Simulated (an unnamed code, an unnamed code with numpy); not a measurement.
# RaF2: doping and the phonons, part 2 of 2

Aim: how do added electrons or holes change the phonons of RaF2?

unnamed code; DFT PBEsol, scalar-relativistic, plane waves, PAW.

So far. Step 7 (Ground state, charge 0 e/cell): At this level the gap is 5.94 eV on the k-mesh of the self-consistent run, which can miss the band edges.

The database entry behind the starting cell is an old determination (1936), so it need not match the best structure at ambient conditions.

**8. Phonons, charge 0 e/cell**

Contents of input.yaml:

```yaml
crystal:
  lattice:
    - [0.0, 3.184, 3.184]
    - [3.184, 0.0, 3.184]
    - [3.184, 3.184, 0.0]
  atoms:
    - { symbol: Ra, position: [0.0, 0.0, 0.0] }
    - { symbol: F, position: [0.25, 0.25, 0.25] }
    - { symbol: F, position: [0.75, 0.75, 0.75] }
kpoints:
  mp_grid: { grid: [8, 8, 8] }
hamiltonian:
  xc: pbesol
scf:
  occupations: { method: fermi_dirac, width: 0.026 }
  n_extra_bands: 9
output:
  eigenvalues: true
phonons:
  method: dfpt
```

Run with:

```sh
$ dft run input.yaml --threads 4 --pin off --max-ram 9216MiB --backend cpu --events-out ev --progress --plain --runs-dir out
```

Numbers of over 12 decimals in the logs are rounded to 6 here.

The log of the run:

```text
[...]
Crystal: 3 atoms, lattice volume = 64.558 Å³
Basis set: ecut = 540 eV, 1837 PW (Γ), exchange–correlation on 80×80×80 points (8 copies of the dense FFT grid, shifted against one another)
Bands: 26, of which v1, the nominal top of the filled ones, is band 17 counted from 1 (16 counted from 0)
Symmetry: 48 space group operations
k-points: 59 of 512 (irreducible under 8 space group operations, time reversal used)
[...]
k-point 2: bands = [... 13 lower, 3.7597, 4.1413, 4.4876, 4.4876, 11.9416, 14.2267, 14.2267, 15.5856, ... 5 higher]
  k-point 58: bands = [... 13 lower, 4.2968, 4.3133, 4.3630, 4.3630, 12.1090, 14.8371, 14.9076, 14.9076, ... 5 higher]
[...]
ASR residual: 1.208e-4 → 0.000e0 eV/Å²; symmetrization residual: 1.147e-7 eV/Å²
  ASR residual per site (eV/Å²): 1.21e-4 7.10e-6 7.10e-6
  Γ frequencies (cm⁻¹): 0.00 0.00 0.00 158.72 158.72 158.72 221.27 221.27 221.27
[...]
[key lines of the parts left out:]
SCF converged after 11 iterations
Free energy (F): -16792.041591 eV
Fermi energy:    7.686921 eV
```

Wall time 7.2 s (4 threads of INTEL XEON PLATINUM 8581C at 2.10GHz (Emerald Rapids), shared host); peak memory 0.9 GiB; 26 s of CPU time.

**9. Self-consistent run, charge 0.03 e/cell**

input.yaml: that of step 8 with these lines changed.

```diff
@@ -9,2 +9,3 @@
     - { symbol: F, position: [0.75, 0.75, 0.75] }
+total_charge: 0.03
 kpoints:
@@ -17,4 +18,5 @@
 output:
+  forces: true
+  stress: true
   eigenvalues: true
-phonons:
-  method: dfpt
+  populations: true
```

The log of the run:

```text
[...]
Crystal: 3 atoms, lattice volume = 64.558 Å³
Basis set: ecut = 540 eV, 1837 PW (Γ), exchange–correlation on 80×80×80 points (8 copies of the dense FFT grid, shifted against one another)
Bands: 26, of which v1, the nominal top of the filled ones, is band 17 counted from 1 (16 counted from 0)
Symmetry: 48 space group operations
[...]
k-points: 29 of 512
[...]
k-point 2: bands = [... 13 lower, 3.7269, 4.1073, 4.4524, 4.4524, 11.9563, 14.2383, 14.2383, 15.5908, ... 5 higher]
  k-point 28: bands = [... 13 lower, 4.2584, 4.2851, 4.3286, 4.3286, 12.1248, 14.8475, 14.9149, 14.9149, ... 5 higher]
--- Löwdin populations: 3 sites ---
  site symbol       q [e]
     0     Ra     18.2102
     1      F      7.7717
     2      F      7.7717
  spilling = 0.006371 (of n_electrons = 33.970000)
[key lines of the parts left out:]
SCF converged after 9 iterations
Free energy (F): -16792.183229 eV
Fermi energy:    4.676530 eV
P = ⅓ Tr σ = -0.6144 GPa (-6.144 kbar)
```

Run time: 1.2 s. Hardware: 4 threads; peak memory 0.55 GiB; 3.7 s of CPU time.

**10. Phonons, charge 0.03 e/cell**

input.yaml: that of step 9 with these lines changed.

```diff
@@ -18,5 +18,4 @@
 output:
-  forces: true
-  stress: true
   eigenvalues: true
-  populations: true
+phonons:
+  method: dfpt
```

The log of the run:

```text
[...]
Crystal: 3 atoms, lattice volume = 64.558 Å³
Basis set: ecut = 540 eV, 1837 PW (Γ), exchange–correlation on 80×80×80 points (8 copies of the dense FFT grid, shifted against one another)
Bands: 26, of which v1, the nominal top of the filled ones, is band 17 counted from 1 (16 counted from 0)
Symmetry: 48 space group operations
k-points: 59 of 512 (irreducible under 8 space group operations, time reversal used)
[...]
k-point 2: bands = [... 13 lower, 3.7270, 4.1074, 4.4525, 4.4525, 11.9564, 14.2383, 14.2383, 15.5908, ... 5 higher]
  k-point 58: bands = [... 13 lower, 4.2585, 4.2852, 4.3287, 4.3287, 12.1249, 14.8475, 14.9150, 14.9150, ... 5 higher]
[...]
ASR residual: 1.204e-4 → 0.000e0 eV/Å²; symmetrization residual: 1.818e-7 eV/Å²
  ASR residual per site (eV/Å²): 1.20e-4 8.19e-7 8.19e-7
  Γ frequencies (cm⁻¹): 0.00 0.00 0.00 159.50 159.50 159.50 216.39 216.39 216.39
[...]
[key lines of the parts left out:]
SCF converged after 11 iterations
Free energy (F): -16792.183229 eV
Fermi energy:    4.676651 eV
```

Run time: 7.5 s. Hardware: 4 threads; peak memory 0.9 GiB.

**11. Ground state, charge 0.12 e/cell**

input.yaml: that of step 10 with these lines changed.

```diff
@@ -9,3 +9,3 @@
     - { symbol: F, position: [0.75, 0.75, 0.75] }
-total_charge: 0.03
+total_charge: 0.12
 kpoints:
@@ -18,4 +18,5 @@
 output:
+  forces: true
+  stress: true
   eigenvalues: true
-phonons:
-  method: dfpt
+  populations: true
```

The log of the run:

```text
[...]
Crystal: 3 atoms, lattice volume = 64.558 Å³
Basis set: ecut = 540 eV, 1837 PW (Γ), exchange–correlation on 80×80×80 points (8 copies of the dense FFT grid, shifted against one another)
Bands: 26, of which v1, the nominal top of the filled ones, is band 17 counted from 1 (16 counted from 0)
Symmetry: 48 space group operations
[...]
k-points: 29 of 512
[...]
k-point 2: bands = [... 13 lower, 3.6277, 4.0047, 4.3462, 4.3462, 12.0003, 14.2731, 14.2731, 15.6057, ... 5 higher]
  k-point 28: bands = [... 13 lower, 4.1425, 4.1996, 4.2249, 4.2249, 12.1720, 14.8786, 14.9366, 14.9366, ... 5 higher]
--- Löwdin populations: 3 sites ---
  site symbol       q [e]
     0     Ra     18.1988
     1      F      7.7391
     2      F      7.7391
  spilling = 0.005994 (of n_electrons = 33.880000)
[key lines of the parts left out:]
SCF converged after 9 iterations
Free energy (F): -16792.597116 eV
Fermi energy:    4.528709 eV
P = ⅓ Tr σ = 0.4084 GPa (4.084 kbar)
```

Wall time 1.3 s (4 threads); peak memory 0.56 GiB; 4 s of CPU time.

**12. Phonons, charge 0.12 e/cell**

input.yaml: that of step 11 with these lines changed.

```diff
@@ -18,5 +18,4 @@
 output:
-  forces: true
-  stress: true
   eigenvalues: true
-  populations: true
+phonons:
+  method: dfpt
```

The log of the run:

```text
[...]
Crystal: 3 atoms, lattice volume = 64.558 Å³
Basis set: ecut = 540 eV, 1837 PW (Γ), exchange–correlation on 80×80×80 points (8 copies of the dense FFT grid, shifted against one another)
Bands: 26, of which v1, the nominal top of the filled ones, is band 17 counted from 1 (16 counted from 0)
Symmetry: 48 space group operations
k-points: 59 of 512 (irreducible under 8 space group operations, time reversal used)
[...]
k-point 2: bands = [... 13 lower, 3.6279, 4.0048, 4.3464, 4.3464, 12.0004, 14.2731, 14.2731, 15.6057, ... 5 higher]
  k-point 58: bands = [... 13 lower, 4.1427, 4.1998, 4.2251, 4.2251, 12.1721, 14.8786, 14.9367, 14.9367, ... 5 higher]
[...]
ASR residual: 1.191e-4 → 0.000e0 eV/Å²; symmetrization residual: 2.819e-7 eV/Å²
  ASR residual per site (eV/Å²): 1.19e-4 3.32e-5 3.32e-5
  Γ frequencies (cm⁻¹): 0.00 0.00 0.00 161.56 161.56 161.56 200.83 200.83 200.83
[...]
[key lines of the parts left out:]
SCF converged after 11 iterations
Free energy (F): -16792.597116 eV
Fermi energy:    4.528898 eV
```

Run time: 7.4 s. Hardware: 4 threads; peak memory 0.9 GiB; 26 s of CPU time.

**13. The series**

This step: DFT PBEsol, scalar-relativistic, plane waves, PAW (unnamed code with numpy post-processing).

At the cell of the ground state; adiabatic phonons, no LO-TO term. Series, by row:

| cell charge x on a uniform background (positive: holes) (e/cell) | carriers (cm^-3) | pressure change (GPa) | gap between the band sets (eV) | Fermi level - valence top (eV) | largest force component (eV/Å) | highest Γ mode (cm⁻¹) | lowest optical Γ mode (cm⁻¹) | lowest mode off Γ (cm⁻¹) |
| --- | --- | --- | --- | --- | --- | --- | --- | --- |
| -0.12 | 1.86e21 | -0.261 | 5.707 | 6.913 | 0 | 210.2 | 154.8 | - |
| -0.03 | 4.65e20 | -0.073 | 5.873 | 6.309 | 0 | 218.8 | 157.8 | - |
| 0 | 0 | 0 | 5.941 | - | 0 | 221.3 | 158.7 | - |
| 0.03 | 4.65e20 | 0.347 | 5.995 | 0.047 | 0 | 216.4 | 159.5 | - |
| 0.12 | 1.86e21 | 1.37 | 6.156 | 0.0087 | 0 | 200.8 | 161.6 | - |

Frequency against cell charge x on a uniform background (positive: holes):

| cell charge x on a uniform background (positive: holes) (e/cell) | highest Γ mode (cm⁻¹) | lowest optical Γ mode (cm⁻¹) |
| --- | --- | --- |
| -0.1200 | 210 | 155 |
| -0.0300 | 219 | 158 |
| 0.0000 | 221 | 159 |
| 0.0300 | 216 | 160 |
| 0.1200 | 201 | 162 |

**14. Summary of results**

```yaml
cell_charge_x_on_a_uniform_background_positive_holes_e_cell_first_and_last: -0.12 and 0.12
pressure_change_gpa_first_and_last: -0.261 and 1.37
gap_between_the_band_sets_ev_first_and_last: 5.707 and 6.156
fermi_level_valence_top_ev_first_and_last: 6.913 and 0.0087
highest_gamma_mode_cm_minus1_first_and_last: 210.2 and 200.8
lowest_optical_gamma_mode_cm_minus1_first_and_last: 154.8 and 161.6
```

In words: With electrons at 1.9e21 cm⁻³ the highest zone-centre frequency falls by 5.0 %. With holes at 1.9e21 cm⁻³ the highest zone-centre frequency falls by 9.3 %. The highest zone-centre frequency goes from 221 to 201 cm⁻¹ at the last point. Frequencies are ranked by size, not followed by pattern, so where modes cross a single mode can soften far more than these figures show. In the members of the series only the zone centre was solved for the phonons. The ions stay at the places of the neutral crystal. The added charge is neutralised by a uniform background, so no dopant atoms are present, and the pressure of such a cell depends on that convention. Spin–orbit coupling is left out, which can shift and split bands of the heavier elements.

[Launcher and loader lines and one remark on files are left out of these logs.]

[Logs are printed without paths, hosts, clocks, repeated set-up lines and the standing remarks that a program may print on its own settings, such as how far it seeks lower states.]

[Hosts, paths, dates, database ids (printed as entryN), source tags and the programs' standing remarks are cut or masked in the printed files.]
